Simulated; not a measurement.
# BN (F-43m): optical mode 1 T2, doublet against strain, fitted and tested on a withheld row

System: BN (F-43m), 1 B and 1 N in the cell. From the study “BN (F-43m): modes against biaxial strain in the (111) plane”.

Method: DFT LDA, scalar-relativistic, plane waves, PAW; PAW set soft_1. Settings shared by all rows: cutoff 420 eV. These are harmonic frequencies at zero temperature: anharmonic shifts, linewidths and thermal expansion are left out. The PAW files were made for PBE; the program adapts parts of them to the functional of the run, but their partial waves stay those of PBE, an approximation that was not tested in this session. Only the zone centre was solved, so an instability at another wavevector cannot show here.

Without the LO-TO term; optical modes are counted from below at rest and tracked from member to member by their patterns, and modes that stay within 0.3 cm⁻¹ of each other stand once; labels, where given, are those at rest; the edges not held and the atoms are relaxed in each cell.

The table, with one value held back:

| strain (%) | optical mode 1 T2, doublet (cm⁻¹) |
| --- | --- |
| -4 | ? |
| -3 | 1171.3 |
| -2 | 1136.4 |
| -1 | 1101.6 |
| 0 | 1066.7 |
| 1 | 1032.0 |
| 2 | 997.5 |
| 3 | 963.2 |
| 4 | 929.3 |

Fit the rows given and predict the optical mode 1 T2, doublet at strain = -4 %.

**Law.** A mode that keeps its pattern shifts smoothly with strain, linearly at first; a cubic holds the slope and its change. In symbols, ω = c0 + c1 x + c2 x² + c3 x³, x in %, with optical mode 1 T2, doublet in cm⁻¹.

**Fit.** Least squares on 8 rows gives c0 = 1066.72, c1 = -34.788, c2 = 0.059199 and c3 = 0.012121.

| strain (%) | computed | fit | computed − fit |
| --- | --- | --- | --- |
| -3 | 1171.3 | 1171.29 | 0.01 |
| -2 | 1136.4 | 1136.44 | -0.04 |
| -1 | 1101.6 | 1101.56 | 0.04 |
| 0 | 1066.7 | 1066.72 | -0.02 |
| 1 | 1032.0 | 1032.00 | 0.00 |
| 2 | 997.5 | 997.48 | 0.02 |
| 3 | 963.2 | 963.22 | -0.02 |
| 4 | 929.3 | 929.29 | 0.01 |

At zero strain the mode shifts by -34.8 cm⁻¹, or -3.26 %, for each percent of strain.

**Prediction.** At strain = -4 % the law predicts 1206.04 cm⁻¹. The computed value is 1205.9 cm⁻¹, 0.14 below the prediction (under 0.1 % of it). The row lies beyond the fitted rows, so this is an extrapolation. The miss is 5.9 times the rms residual of the fit, 0.02.

Measured cost of this study's runs, whether or not they are used above (LDA, BN, 2 atoms, cutoff 420 eV), all on 4 threads of AMD EPYC (Zen 3), shared host:

| run | k-mesh | runs | wall time |
| --- | --- | --- | --- |
| cell relaxation | 10×10×10 | 1 | 3.4 s |
| cell relaxation | 12×12×12 | 10 | 2.4 to 18 s each |
| DFPT phonons | 12×12×12 | 9 | 8.6 to 18 s each |

[Hosts, paths, dates, database ids (printed as entryN), source tags and the programs' standing remarks are cut or masked in the printed files.]
